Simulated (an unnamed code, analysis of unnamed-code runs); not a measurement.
## Li vacancy with H in LiTaO3: local vibrational mode against experiment

How near does this set-up come to the measured local vibrational mode? Subject: Li vacancy with H in LiTaO3. Set-up: LDA, 80-site cell, LDA lattice, 420 eV, k: the single point 1/4 1/4 1/4. The model is a cell of 80 host atoms with 1 Li taken out and 1 H put in. The frequencies come from force constants among the defect atom and its neighbours, with the masses of the isotopes named. A local or semilocal functional is the cheapest first rung.

Measured beforehand: O-H stretch, 1H: 3475 cm⁻¹, by FT-IR absorption (“Optical Properties of Mg, Fe, Co-Doped Near-Stoichiometric LiTaO3 Single Crystals”, 2012, pmc:5448910).

Program: the unnamed code. Level of theory: plane-wave PAW DFT, LDA; relaxation of all atoms of a defect supercell. Results are calculated unless marked as measured.

**1. Set-up**

The cell holds 80 atoms: 15 Li, 16 Ta, 48 O and 1 H. Its edges and angles: a = 10.828 Å, b = 10.828 Å, c = 10.828 Å, α = 55.9°, β = 55.9°, γ = 55.9°. It derives from LiTaO3 (space group R3c). Nearest the centre at fractional (0.610, 0.610, 0.610): H80 at 1.04 Å, O65 at 1.98 Å, O56 at 1.98 Å, O37 at 1.98 Å, O68 at 2.28 Å, O39 at 2.28 Å, O60 at 2.28 Å, Ta72 at 2.99 Å.

The host's primitive cell comes from a first run (plane-wave PAW DFT, LDA; relaxation of the host's cell and atoms): vectors of 5.414, 5.414 and 5.414 Å. That is 10.15 Å³ an atom, 4.0 % under the diffraction cell's volume. The supercell is built on it.

**2. Relaxation, charge 0**

Every later number rests on the structure around the defect, so the atoms are relaxed at the host's lattice first.

relax/input.yaml

```yaml
relax:
  f_tol: 0.01
  max_steps: 80
  random_displacement: { amplitude: 0.02, seed: 977 }
crystal:
  lattice:
    - [5.07347771, 2.92917369, 9.10575845]
    - [-5.07347771, 2.92917369, 9.10575845]
    - [0.0, -5.85834748, 9.10575842]
  atoms:
    - { symbol: Li, position: [0.358167255, 0.358167255, 0.358167255] }
    - { symbol: Li, position: [0.108167255, 0.108167255, 0.108167255] }
    - { symbol: Ta, position: [0.000305139, 0.000305139, 0.000305139] }
    - { symbol: Ta, position: [0.250305139, 0.250305139, 0.250305139] }
    - { symbol: O, position: [0.137848679, 0.314723447, 0.44340548] }
    - { symbol: O, position: [0.314723447, 0.44340548, 0.137848679] }
    - { symbol: O, position: [0.44340548, 0.137848679, 0.314723447] }
    - { symbol: O, position: [0.19340548, 0.064723447, 0.387848679] }
    - { symbol: O, position: [0.387848679, 0.19340548, 0.064723447] }
    - { symbol: O, position: [0.064723447, 0.387848679, 0.19340548] }
    - { symbol: Li, position: [0.358167255, 0.358167255, 0.858167255] }
    - { symbol: Li, position: [0.108167255, 0.108167255, 0.608167255] }
    - { symbol: Ta, position: [0.000305139, 0.000305139, 0.500305139] }
    - { symbol: Ta, position: [0.250305139, 0.250305139, 0.750305139] }
    - { symbol: O, position: [0.137848679, 0.314723447, 0.94340548] }
    - { symbol: O, position: [0.314723447, 0.44340548, 0.637848679] }
    - { symbol: O, position: [0.44340548, 0.137848679, 0.814723447] }
    - { symbol: O, position: [0.19340548, 0.064723447, 0.887848679] }
    - { symbol: O, position: [0.387848679, 0.19340548, 0.564723447] }
    - { symbol: O, position: [0.064723447, 0.387848679, 0.69340548] }
    - { symbol: Li, position: [0.358167255, 0.858167255, 0.358167255] }
    - { symbol: Li, position: [0.108167255, 0.608167255, 0.108167255] }
    - { symbol: Ta, position: [0.000305139, 0.500305139, 0.000305139] }
    - { symbol: Ta, position: [0.250305139, 0.750305139, 0.250305139] }
    - { symbol: O, position: [0.137848679, 0.814723447, 0.44340548] }
    - { symbol: O, position: [0.314723447, 0.94340548, 0.137848679] }
    - { symbol: O, position: [0.44340548, 0.637848679, 0.314723447] }
    - { symbol: O, position: [0.19340548, 0.564723447, 0.387848679] }
    - { symbol: O, position: [0.387848679, 0.69340548, 0.064723447] }
    - { symbol: O, position: [0.064723447, 0.887848679, 0.19340548] }
    - { symbol: Li, position: [0.358167255, 0.858167255, 0.858167255] }
    - { symbol: Li, position: [0.108167255, 0.608167255, 0.608167255] }
    - { symbol: Ta, position: [0.000305139, 0.500305139, 0.500305139] }
    - { symbol: Ta, position: [0.250305139, 0.750305139, 0.750305139] }
    - { symbol: O, position: [0.137848679, 0.814723447, 0.94340548] }
    - { symbol: O, position: [0.314723447, 0.94340548, 0.637848679] }
    - { symbol: O, position: [0.44340548, 0.637848679, 0.814723447] }
    - { symbol: O, position: [0.19340548, 0.564723447, 0.887848679] }
    - { symbol: O, position: [0.387848679, 0.69340548, 0.564723447] }
    - { symbol: O, position: [0.064723447, 0.887848679, 0.69340548] }
    - { symbol: Li, position: [0.858167255, 0.358167255, 0.358167255] }
    - { symbol: Li, position: [0.608167255, 0.108167255, 0.108167255] }
    - { symbol: Ta, position: [0.500305139, 0.000305139, 0.000305139] }
    - { symbol: Ta, position: [0.750305139, 0.250305139, 0.250305139] }
    - { symbol: O, position: [0.637848679, 0.314723447, 0.44340548] }
    - { symbol: O, position: [0.814723447, 0.44340548, 0.137848679] }
    - { symbol: O, position: [0.94340548, 0.137848679, 0.314723447] }
    - { symbol: O, position: [0.69340548, 0.064723447, 0.387848679] }
    - { symbol: O, position: [0.887848679, 0.19340548, 0.064723447] }
    - { symbol: O, position: [0.564723447, 0.387848679, 0.19340548] }
    - { symbol: Li, position: [0.858167255, 0.358167255, 0.858167255] }
    - { symbol: Li, position: [0.608167255, 0.108167255, 0.608167255] }
    - { symbol: Ta, position: [0.500305139, 0.000305139, 0.500305139] }
    - { symbol: Ta, position: [0.750305139, 0.250305139, 0.750305139] }
    - { symbol: O, position: [0.637848679, 0.314723447, 0.94340548] }
    - { symbol: O, position: [0.814723447, 0.44340548, 0.637848679] }
    - { symbol: O, position: [0.94340548, 0.137848679, 0.814723447] }
    - { symbol: O, position: [0.69340548, 0.064723447, 0.887848679] }
    - { symbol: O, position: [0.887848679, 0.19340548, 0.564723447] }
    - { symbol: O, position: [0.564723447, 0.387848679, 0.69340548] }
    - { symbol: Li, position: [0.858167255, 0.858167255, 0.358167255] }
    - { symbol: Li, position: [0.608167255, 0.608167255, 0.108167255] }
    - { symbol: Ta, position: [0.500305139, 0.500305139, 0.000305139] }
    - { symbol: Ta, position: [0.750305139, 0.750305139, 0.250305139] }
    - { symbol: O, position: [0.637848679, 0.814723447, 0.44340548] }
    - { symbol: O, position: [0.814723447, 0.94340548, 0.137848679] }
    - { symbol: O, position: [0.94340548, 0.637848679, 0.314723447] }
    - { symbol: O, position: [0.69340548, 0.564723447, 0.387848679] }
    - { symbol: O, position: [0.887848679, 0.69340548, 0.064723447] }
    - { symbol: O, position: [0.564723447, 0.887848679, 0.19340548] }
    - { symbol: Li, position: [0.858167255, 0.858167255, 0.858167255] }
    - { symbol: Ta, position: [0.500305139, 0.500305139, 0.500305139] }
    - { symbol: Ta, position: [0.750305139, 0.750305139, 0.750305139] }
    - { symbol: O, position: [0.637848679, 0.814723447, 0.94340548] }
    - { symbol: O, position: [0.814723447, 0.94340548, 0.637848679] }
    - { symbol: O, position: [0.94340548, 0.637848679, 0.814723447] }
    - { symbol: O, position: [0.69340548, 0.564723447, 0.887848679] }
    - { symbol: O, position: [0.887848679, 0.69340548, 0.564723447] }
    - { symbol: O, position: [0.564723447, 0.887848679, 0.69340548] }
    - { symbol: H, position: [0.522444, 0.6236, 0.717003] }
basis:
  ecutwfc: 420
  xc_grid: 2
hamiltonian:
  xc: lda
kpoints:
  mp_grid: { grid: [1, 1, 1], shift: [0.25, 0.25, 0.25] }
scf:
  occupations: { method: fermi_dirac, width: 0.01 }
  max_iter: 120
output:
  forces: true
checkpoint:
  write: "../relax.run"
  compress: false
  write_wavefunctions: true
  write_every: 100000
```

The run is started by

```console
dft run input.yaml --threads 2 --pin off --max-ram 3768MiB --backend cpu --events-out ev --progress --plain --runs-dir out
```

Numbers of over 12 decimals in the logs are rounded to 6 here.

The log of the run:

```text
[... repeated set-up lines and file paths are left out, and long positions are rounded to six places ...]
Engine: dft, x86_64-unknown-linux-gnu
Pseudopotentials: kind: paw
Pseudopotential: Li, paw, valence charge 3, recommended cutoff 420 eV (normal), Li.paw
Pseudopotential: Ta, paw, valence charge 13, recommended cutoff 420 eV (normal), Ta.paw
Pseudopotential: O, paw, valence charge 6, recommended cutoff 420 eV (normal), O.paw
Pseudopotential: H, paw, valence charge 1, recommended cutoff 420 eV (normal), H.paw
Functional definition: SPW92
  exchange = slater_x
  correlation = pw_c
Crystal: 80 atoms, lattice volume = 811.929 Å³
Basis set: ecut = 420 eV, 15781 PW (Γ), exchange–correlation on 150×150×150 points (8 copies of the dense FFT grid, shifted against one another)
Bands: 351, of which v1, the nominal top of the filled ones, is band 271 counted from 1 (270 counted from 0)
Symmetry: 1 space group operations
k-points: 1
Non-local potential: Li, projectors of the file, l = 0: 3, l = 1: 2, l = 2: 1
Non-local potential: Ta, projectors of the file, l = 0: 3, l = 1: 2, l = 2: 2, l = 3: 1
Non-local potential: O, projectors of the file, l = 0: 2, l = 1: 2, l = 2: 1
Non-local potential: H, projectors of the file, l = 0: 2, l = 1: 1
PAW form: soft (Blöchl's): semilocal exchange-correlation on the pseudo side does not see the compensation charge
PAW frozen core: Ta, regenerated for the run's functional, and the local potential with it (the file was generated under x = pbe(κ = 0.804, μ = 0.219515), c = pbe(β = 0.066725))
PAW frozen core: O, regenerated for the run's functional, and the local potential with it (the file was generated under x = pbe(κ = 0.804, μ = 0.219515), c = pbe(β = 0.066725))
PAW one-centre angular grid: Li, 110 points (default); XC on 64 Gauss nodes
PAW one-centre angular grid: Ta, 590 points (default); XC on 64 Gauss nodes
PAW one-centre angular grid: O, 110 points (default); XC on 64 Gauss nodes
PAW one-centre angular grid: H, 110 points (default); XC on 64 Gauss nodes
Initial density: superposition of atomic densities (neutral atoms: chi_scale 0, normalization atom), corrected by the library's trained network
Initial wavefunctions: pseudopotential atomic-orbital guess
Functional: x = slater, c = lda
SCF iter   1: F=—  HF=-184713.670030 eV  |F-HF|=—  |Δ(HF+E_count)|=         —  Δρ=1.98e-2  dr2=2.97e0  ethr=1.77e-3  ⟨swp⟩=6.0  Hψ=1447  notcnv=0  defer=3
preconditioner: auto → Resta (q_TF=auto, 2.551 Å⁻¹)  ε∞=5.2  [insulator: Δε(μ)=3.296 eV  Ē_g=12.479 eV  σ=0.010 eV  W_gap=1.00  n_scr=210 (ndim 8)  ℏωp=25.5 eV  f_vac=0.017  D(μ)=0.00/eV (n_scr^D=0)  ε∞_Penn≈5.2]
SCF iter   2: F=—  HF=-184712.943459 eV  |F-HF|=—  |Δ(HF+E_count)|=   7.27e-1  Δρ=6.00e-3  dr2=1.35e-1  ethr=5.47e-4  ⟨swp⟩=2.0  Hψ=550  notcnv=0  defer=75
SCF iter   3: F=—  HF=-184712.901329 eV  |F-HF|=—  |Δ(HF+E_count)|=   4.21e-2  Δρ=2.34e-3  dr2=2.41e-2  ethr=2.50e-5  ⟨swp⟩=2.0  Hψ=522  notcnv=0  defer=75
SCF iter   4: F=—  HF=-184712.892472 eV  |F-HF|=—  |Δ(HF+E_count)|=   8.86e-3  Δρ=7.15e-4  dr2=3.36e-3  ethr=4.45e-6  ⟨swp⟩=2.0  Hψ=536  notcnv=0  defer=75
SCF iter   5: F=—  HF=-184712.891826 eV  |F-HF|=—  |Δ(HF+E_count)|=   6.45e-4  Δρ=2.67e-4  dr2=5.58e-4  ethr=6.20e-7  ⟨swp⟩=2.0  Hψ=468  notcnv=0  defer=75
SCF iter   6: F=—  HF=-184712.891383 eV  |F-HF|=—  |Δ(HF+E_count)|=   4.43e-4  Δρ=6.31e-5  dr2=3.32e-5  ethr=1.03e-7  ⟨swp⟩=2.0  Hψ=499  notcnv=0  defer=75
SCF iter   7: F=—  HF=-184712.891382 eV  |F-HF|=—  |Δ(HF+E_count)|=   9.17e-7  Δρ=2.94e-5  dr2=6.86e-6  ethr=6.12e-9  ⟨swp⟩=3.0  Hψ=469  notcnv=0  defer=75
SCF iter   8: F=-184712.891381 eV  HF=-184712.891381 eV  |F-HF|=4.57e-7  |Δ(HF+E_count)|=   4.01e-7  Δρ=9.67e-6  dr2=7.50e-7  ethr=4.61e-10  ⟨swp⟩=5.0  Hψ=1074  notcnv=0
SCF 1 converged in 8 iterations: F = -184712.891381 eV  dr2 = 7.50e-7
  greatest PAW one-centre occupation: 1.000 electrons in one spin orbital (limit 2), on the Li atom at site 1 (counted from 0), in its partial waves of l = 0
relax step   1: F+E_penalty+E_count = -184712.89138094 eV  Δ(F+E_penalty+E_count) = +0.000e0 eV  max|allowed force component| = 3.549e0 eV/Å  Δτ_max = 0.0000 Å  (8 SCF iters, dr2 threshold 2.50e-6 eV, accepted)
[... the SCF cycles and remarks between the steps are left out from here to the last step ...]
relax step   2: F+E_penalty+E_count = -184713.89387528 eV  Δ(F+E_penalty+E_count) = -1.002e0 eV  max|allowed force component| = 7.580e-1 eV/Å  Δτ_max = 0.1847 Å  (7 SCF iters, dr2 threshold 1.00e-4 eV, accepted)
relax step   3: F+E_penalty+E_count = -184713.97180202 eV  Δ(F+E_penalty+E_count) = -7.793e-2 eV  max|allowed force component| = 4.459e-1 eV/Å  Δτ_max = 0.1283 Å  (6 SCF iters, dr2 threshold 3.59e-5 eV, accepted)
relax step   4: F+E_penalty+E_count = -184714.00881250 eV  Δ(F+E_penalty+E_count) = -3.701e-2 eV  max|allowed force component| = 2.463e-1 eV/Å  Δτ_max = 0.1254 Å  (6 SCF iters, dr2 threshold 1.24e-5 eV, accepted)
relax step   5: F+E_penalty+E_count = -184714.02342265 eV  Δ(F+E_penalty+E_count) = -1.461e-2 eV  max|allowed force component| = 1.614e-1 eV/Å  Δτ_max = 0.0489 Å  (5 SCF iters, dr2 threshold 1.85e-5 eV, accepted)
relax step   6: F+E_penalty+E_count = -184714.02798033 eV  Δ(F+E_penalty+E_count) = -4.558e-3 eV  max|allowed force component| = 6.232e-2 eV/Å  Δτ_max = 0.0238 Å  (5 SCF iters, dr2 threshold 7.94e-6 eV, accepted)
relax step   7: F+E_penalty+E_count = -184714.02948513 eV  Δ(F+E_penalty+E_count) = -1.505e-3 eV  max|allowed force component| = 3.050e-2 eV/Å  Δτ_max = 0.0234 Å  (6 SCF iters, dr2 threshold 5.79e-7 eV, accepted)
relax step   8: F+E_penalty+E_count = -184714.02980012 eV  Δ(F+E_penalty+E_count) = -3.150e-4 eV  max|allowed force component| = 2.190e-2 eV/Å  Δτ_max = 0.0127 Å  (7 SCF iters, dr2 threshold 1.39e-7 eV, accepted)
relax step   9: F+E_penalty+E_count = -184714.03010989 eV  Δ(F+E_penalty+E_count) = -3.098e-4 eV  max|allowed force component| = 6.749e-3 eV/Å  Δτ_max = 0.0084 Å  (7 SCF iters, dr2 threshold 1.15e-7 eV, accepted)
iter 1 solved again at ethr=1.80e-12 eV; its pass at ethr=3.10e-3 eV (dr2=9.76e-9 eV) is discarded
SCF iter   1: F=—  HF=-184714.030110 eV  |F-HF|=—  |Δ(HF+E_count)|=         —  Δρ=1.03e-6  dr2=9.71e-9  ethr=1.80e-12  ⟨swp⟩=2.0  Hψ=1182  notcnv=0  defer=75
SCF iter   2: F=-184714.030110 eV  HF=-184714.030110 eV  |F-HF|=3.20e-10  |Δ(HF+E_count)|=  2.62e-10  Δρ=5.40e-7  dr2=3.45e-9  ethr=1.79e-12  ⟨swp⟩=3.0  Hψ=645  notcnv=0
SCF 10 converged in 2 iterations: F = -184714.030110 eV  dr2 = 3.45e-9
relax step  10: F+E_penalty+E_count = -184714.03010989 eV  Δ(F+E_penalty+E_count) = -1.106e-9 eV  max|allowed force component| = 6.754e-3 eV/Å  Δτ_max = 0.0000 Å  (2 SCF iters, accepted)
NSCF: frozen V_eff on 1 k-points
the band table was solved once a step of the walk had ended and its energy, with any forces and stress, was formed, with the checks that follow a solve (1446 applications of the Hamiltonian). They found nothing against the state; [...]
SCF converged after 2 iterations
Free energy (F): -184714.030110 eV
Harris-Foulkes:  -184714.030110 eV  (|F-HF|=3.20e-10)
Internal energy: -184714.030110 eV  (E = F + TS)
E sigma→0 (E₀):  -184714.030110 eV
Fermi energy:    9.758126 eV
--- Per-component energies (eV) ---
  E_band       = -4550.961894
  E_kinetic    = 14576.358573
  E_local      = -31198.747187  (includes V_loc(G=0)·N_el)
  E_nonlocal   = 2233.916299
  E_hartree    = 10823.442335
  E_xc         = -7118.822650
  E_vxc        = -7960.787526  (∫ρ·V_xc dr)
  E_paw        = -137741.328569  (= ΣΔE_a)
  E_vpaw       = -3848.710501  (= ΣTr[D̂ρ^β])
  E_aug_tail   = 0.123735  (compensation charges beyond the density's cutoff)
  E_ewald      = -36297.767321
  E_core_change = 8.794676  (= ΣΔE_core)
  E_smearing   = -0.000000  (= −TS)
  E_closure    = 0.000000  (closes the sum)
  Σ components = -184714.030110   (vs F -184714.030110, Δ=0.00e0)
--- Forces (eV/Å), atoms counted from 1 ---
  atom   1  Li     0.00377432    -0.00114271    -0.00021208
  atom   2  Li     0.00075799    -0.00191815    -0.00234265
  [... 31 atoms left out ...]
  atom  34  Ta    -0.00426726    -0.00461957     0.00088601
  [... 1 atom left out ...]
  atom  36  O      0.00163604     0.00379189     0.00182480
  atom  37  O     -0.00042353     0.00023260     0.00235183
  [... 1 atom left out ...]
  atom  39  O      0.00289815     0.00312828    -0.00313387
  [... 16 atoms left out ...]
  atom  56  O     -0.00111233     0.00331711     0.00106887
  [... 3 atoms left out ...]
  atom  60  O     -0.00228806     0.00147371    -0.00345750
  [... 2 atoms left out ...]
  atom  63  Ta    -0.00033852    -0.00229826    -0.00109385
  [... 1 atom left out ...]
  atom  65  O      0.00124317     0.00067830    -0.00227219
  [... 2 atoms left out ...]
  atom  68  O      0.00158316    -0.00150608     0.00107218
  [... 11 atoms left out ...]
  atom  80  H     -0.00001155    -0.00026282    -0.00057467
  max |Σ_I F_I| component: 7.56e-6 eV/Å
--- Band table (eV) ---
  k-point 0: bands = ["-59.0940", "-59.0174", "-58.9963", "-58.9732", [... 343 left out ...] "18.3607", "18.4095", "18.4293", "18.4828"]
--- Relaxed structure (10 steps of the walk, 10 accepted, 0 SCFs on fresh bases) ---
  F+E_penalty+E_count = -184714.03010989 eV   max|allowed force component| = 6.754e-3 eV/Å
  atoms:
    - { symbol: Li, position: [0.352100, 0.355685, 0.368050] }
    - { symbol: Li, position: [0.112066, 0.106754, 0.104210] }
    [... 31 atoms left out ...]
    - { symbol: Ta, position: [0.245893, 0.753779, 0.745859] }
    [... 1 atom left out ...]
    - { symbol: O, position: [0.314562, 0.942871, 0.636257] }
    - { symbol: O, position: [0.454859, 0.636041, 0.806006] }
    [... 1 atom left out ...]
    - { symbol: O, position: [0.381553, 0.695783, 0.563544] }
    [... 16 atoms left out ...]
    - { symbol: O, position: [0.817489, 0.438325, 0.643174] }
    [... 3 atoms left out ...]
    - { symbol: O, position: [0.561050, 0.383385, 0.695855] }
    [... 2 atoms left out ...]
    - { symbol: Ta, position: [0.502035, 0.490608, 0.015661] }
    [... 1 atom left out ...]
    - { symbol: O, position: [0.639958, 0.820517, 0.437890] }
    [... 2 atoms left out ...]
    - { symbol: O, position: [0.694903, 0.561248, 0.382804] }
    [... 11 atoms left out ...]
    - { symbol: H, position: [0.552646, 0.625909, 0.710103] }
```

Elapsed: 2 min, on 2 threads of Intel Xeon Platinum 8559C (Emerald Rapids), shared host; peak memory 1.9 GiB.

[end of part 1 of 2]

[Logs are printed without paths, hosts, clocks, repeated set-up lines and the standing remarks that a program may print on its own settings, such as how far it seeks lower states.]

[Hosts, paths, dates, database ids (printed as entryN), source tags and the programs' standing remarks are cut or masked in the printed files.]

[For some hosts the program warned that the k-mesh of the response run may be too coarse for force constants and the static dielectric constant; such warnings are not shown here.]
